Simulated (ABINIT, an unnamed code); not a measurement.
# GeSe (Pnma): G0W0 on several meshes in ABINIT

How does the mesh move the gap of GeSe (Pnma)?

Main program and level: ABINIT 10.8.3; PBE and many-body steps on it, plane waves.

This is a report of a sequence of runs, with most program output left out.

The database entry behind the starting cell differs from later determinations by our own check (about 0.3 % short), so it need not match the best structure at ambient conditions.

## Step 1: Starting point

The structure is orthorhombic, space group Pnma (No. 62). The conventional cell has a = 10.790 Å, b = 3.820 Å, c = 4.380 Å, α = 90.00°, β = 90.00°, γ = 90.00°. Ge has 3 Se at 2.54 to 2.58 Å nearest. Se has 3 Ge at 2.54 to 2.58 Å nearest. Farther neighbours and most contacts between anions are not listed.

As a file:

```cif
data_structure
_symmetry_space_group_name_H-M 'P 1'
_symmetry_Int_Tables_number 1
_cell_length_a 10.7900
_cell_length_b 3.8200
_cell_length_c 4.3800
_cell_angle_alpha 90.000
_cell_angle_beta 90.000
_cell_angle_gamma 90.000
_cell_volume 180.53
loop_
_atom_site_label
_atom_site_type_symbol
_atom_site_fract_x
_atom_site_fract_y
_atom_site_fract_z
_atom_site_occupancy
Ge1 Ge 0.12100 0.75000 0.89400 1
Ge2 Ge 0.62100 0.75000 0.60600 1
Ge3 Ge 0.37900 0.25000 0.39400 1
Ge4 Ge 0.87900 0.25000 0.10600 1
Se5 Se 0.85200 0.75000 0.49700 1
Se6 Se 0.35200 0.75000 0.00300 1
Se7 Se 0.64800 0.25000 0.99700 1
Se8 Se 0.14800 0.25000 0.50300 1
```

The cell and positions come from the Crystallography Open Database and are kept as given unless a step says otherwise.

## Step 2: Empty states on the mesh, 1×4×4 mesh, 225 bands

This step: ABINIT 10.8.3; DFT, PBE, plane waves, norm-conserving pseudopotentials.

The sums over transitions need many empty states on a uniform mesh; this step solves for them.

run.abi reads:

```
acell 3*1.0 Angstrom
rprim 
  10.790000000000 0.000000000000 0.000000000000
  0.000000000000 3.820000000000 0.000000000000
  0.000000000000 0.000000000000 4.380000000000
ntypat 2
znucl 32 34
natom 8
typat 1 1 1 1 2 2 2 2
xred 
  0.121000000000 0.750000000000 0.894000000000
  0.621000000000 0.750000000000 0.606000000000
  0.379000000000 0.250000000000 0.394000000000
  0.879000000000 0.250000000000 0.106000000000
  0.852000000000 0.750000000000 0.497000000000
  0.352000000000 0.750000000000 0.003000000000
  0.648000000000 0.250000000000 0.997000000000
  0.148000000000 0.250000000000 0.503000000000
pp_dirpath "pseudos"
pseudos "Ge.upf, Se.upf"
ecut 56
ngkpt 1 4 4
nshiftk 1
shiftk 0 0 0
kptopt 1
chksymbreak 0
iscf -2
irdden 1
istwfk *1
nband 225
nbdbuf 20
tolwfr 1e-09
nstep 60
prtvol 0
indata_prefix "in"
outdata_prefix "out"
tmpdata_prefix "tmp"
```

Run with:

```bash
OMP_NUM_THREADS=1 mpirun -n 4 abinit run.abi > log
```

Wall time 10 min (4 MPI ranks of Arm Neoverse V2, shared host); peak memory 1.2 GiB.

This step gave:

| Item | Value |
| --- | --- |
| gap | 0.7380 eV |
| k of the valence top | 0, 0, 0 |
| k of the conduction bottom | 0, 0, 0 |
| least direct gap | 0.7380 eV |
| k points computed | 9 |
| lowest point of the top converged band, above the valence top | 34.97 eV |

On this mesh the gap is 0.738 eV.

The density comes from a self-consistent run that is not shown.

## Step 3: Screening, 1×4×4 mesh, 138 bands, screening to 98 eV

The RPA dielectric matrix is built and inverted for each q.

This step: RPA screening on PBE, plane waves, norm-conserving pseudopotentials.

run.abi, as its differences from that of step 2:

```diff
@@ -26,10 +26,11 @@
 chksymbreak 0
-iscf -2
-irdden 1
 istwfk *1
-nband 225
-nbdbuf 20
-tolwfr 1e-09
-nstep 60
-prtvol 0
+occopt 1
+irdwfk 1
+optdriver 3
+nband 138
+ecuteps 3.6
+inclvkb 2
+awtr 1
+symchi 1
 indata_prefix "in"
```

Elapsed: 6.5 min, on 4 MPI ranks; peak memory 8.4 GiB; 26 min of CPU time.

This step gave:

```
ε∞ with local fields, on this mesh, along the program's q direction : 13.97
the same without local fields                                       : 16.18
plasma frequency                                                    : 37.49 eV
plane waves in the screening matrix                                 : 397
```

Local fields lower ε∞ by 14 %. On a Γ-centred mesh this coarse the value itself is usually too large, while a short band sum pulls it down.

## Step 4: 1×4×4

The self-energy is evaluated for the states that the input lists, and the levels follow from it, in one-shot runs by the linearised quasiparticle equation.

This step: G0W0 on PBE, plane waves, norm-conserving pseudopotentials.

run.abi, as its differences from that of step 3:

```diff
@@ -29,8 +29,15 @@
 irdwfk 1
-optdriver 3
+optdriver 4
 nband 138
+gwcalctyp 0
+ecutsigx 56
+symsigma 1
+nkptgw 1
+kptgw 
+  0.0000000000 0.0000000000 0.0000000000
+bdgw 
+  91 94
 ecuteps 3.6
-inclvkb 2
-awtr 1
-symchi 1
+irdscr 1
+ppmodel 1
 indata_prefix "in"
```

It took 19 s on 4 MPI ranks; peak memory 7 GiB.

This step gave:

| Property | Result |
| --- | --- |
| G0W0 gap on the points computed | 1.078 eV |
| starting gap on the mesh | 0.7380 eV |
| k of the valence top | 0, 0, 0 |
| k of the conduction bottom | 0, 0, 0 |
| Z at the valence top | 0.791 |
| Z at the conduction bottom | 0.799 |
| least direct G0W0 gap on the computed points | 1.078 eV |

The gap on the mesh goes from 0.74 eV to 1.08 eV, a correction of +0.34 eV.

## Step 5: Empty states on the mesh, 1×2×2 mesh, 150 bands

This step: DFT, PBE, plane waves, norm-conserving pseudopotentials.

run.abi, as its differences from that of step 4:

```diff
@@ -21,3 +21,3 @@
 ecut 56
-ngkpt 1 4 4
+ngkpt 1 2 2
 nshiftk 1
@@ -26,18 +26,10 @@
 chksymbreak 0
+iscf -2
+irdden 1
 istwfk *1
-occopt 1
-irdwfk 1
-optdriver 4
-nband 138
-gwcalctyp 0
-ecutsigx 56
-symsigma 1
-nkptgw 1
-kptgw 
-  0.0000000000 0.0000000000 0.0000000000
-bdgw 
-  91 94
-ecuteps 3.6
-irdscr 1
-ppmodel 1
+nband 150
+nbdbuf 12
+tolwfr 1e-09
+nstep 60
+prtvol 0
 indata_prefix "in"
```

Wall time 2.1 min (4 MPI ranks); peak memory 0.64 GiB; 8.3 min of CPU time.

This step gave:

- gap: 0.7380 eV
- k of the valence top: 0, 0, 0
- k of the conduction bottom: 0, 0, 0
- least direct gap: 0.7380 eV
- k points computed: 4
- lowest point of the top converged band, above the valence top: 17.72 eV

On this mesh the gap is 0.738 eV.

## Step 6: Screening, 1×2×2 mesh, 138 bands, screening to 98 eV

This step: RPA screening on PBE, plane waves, norm-conserving pseudopotentials.

run.abi, as its differences from that of step 5:

```diff
@@ -26,10 +26,11 @@
 chksymbreak 0
-iscf -2
-irdden 1
 istwfk *1
-nband 150
-nbdbuf 12
-tolwfr 1e-09
-nstep 60
-prtvol 0
+occopt 1
+irdwfk 1
+optdriver 3
+nband 138
+ecuteps 3.6
+inclvkb 2
+awtr 1
+symchi 1
 indata_prefix "in"
```

Run time: 2.2 min. Hardware: 4 MPI ranks; peak memory 4.4 GiB.

Numbers from this step:

```yaml
eps_infinity_with_local_fields_on_this_mesh_along_the_program_s_q_direction: 15.39
the_same_without_local_fields: 18.02
plasma_frequency: 37.49 eV
plane_waves_in_the_screening_matrix: 397
```

## Step 7: 1×2×2

This step: G0W0 on PBE, plane waves, norm-conserving pseudopotentials.

run.abi, as its differences from that of step 6:

```diff
@@ -29,8 +29,15 @@
 irdwfk 1
-optdriver 3
+optdriver 4
 nband 138
+gwcalctyp 0
+ecutsigx 56
+symsigma 1
+nkptgw 1
+kptgw 
+  0.0000000000 0.0000000000 0.0000000000
+bdgw 
+  91 94
 ecuteps 3.6
-inclvkb 2
-awtr 1
-symchi 1
+irdscr 1
+ppmodel 1
 indata_prefix "in"
```

Elapsed: 11 s, on 4 MPI ranks; peak memory 3.6 GiB; 45 s of CPU time.

This step gave:

* G0W0 gap on the points computed: 1.032 eV
* starting gap on the mesh: 0.7380 eV
* k of the valence top: 0, 0, 0
* k of the conduction bottom: 0, 0, 0
* Z at the valence top: 0.785
* Z at the conduction bottom: 0.796
* least direct G0W0 gap on the computed points: 1.032 eV

Against G0W0 in ABINIT (1×4×4 mesh, 138 bands, screening to 98 eV, Godby-Needs plasmon pole), the gap moves by −0.046 eV.

## Step 8: Side by side

Times are wall times on 4 MPI ranks of Arm Neoverse V2, shared host, good to a factor of about two. A run's time includes the screening step that it read.

```
  run   mesh  bands  screening cutoff (eV)  DFT gap (eV)  gap on the mesh (eV)  direct (eV)  ε∞ used     time
1×4×4  1×4×4    138                     98         0.738                 1.078        1.078    13.97  6.8 min
1×2×2  1×2×2    138                     98         0.738                 1.032        1.032    15.39  2.4 min
```

## Step 9: Results

| Item | Value |
| --- | --- |
| 1×4×4 | 1.078 eV |
| 1×2×2 | 1.032 eV |
| known limits | not at the basis limit; no spin-orbit coupling; coarse k mesh |

**Reading.** 1×2×2: −0.046 eV against 1×4×4. Bands and cutoff are finite, so the gap is not at the basis limit. The miss can reach some tenths of an eV and take either sign; the mesh is an error of its own. In the G0W0 runs levels were corrected at 1 k point alone, so a gap called «on the mesh» is the least over those, and an edge elsewhere would be missed. A denser mesh or path gives a starting gap of 0.64 eV: the GW mesh misses a band edge, so its gaps are not the fundamental one. The 1×4×4 mesh is coarse for this cell, which bears on the long-range parts of exchange and screening. The many-body steps are scalar-relativistic: spin-orbit coupling is not in them.

[Paths, hosts, dates, memory and timing lines, banners, echoed tables and standing remarks are left out of the program output.]

[Logs are printed without paths, hosts, clocks, repeated set-up lines and the standing remarks that a program may print on its own settings, such as how far it seeks lower states.]

[Runs of the session that timed out or met a known fault of the program may be left out.]

[Hosts, paths, dates, database ids (printed as entryN), source tags and the programs' standing remarks are cut or masked in the printed files.]

[G0W0 gaps are taken among the corrected bands and points alone; a level outside them can change the order at an edge.]

[Where the unnamed code stands beside ABINIT at settings called matched, ABINIT's density can come from a denser mesh and the files from another edition; pairs whose starting gaps differed by over 0.03 eV were left out, so agreement reads better than it is.]
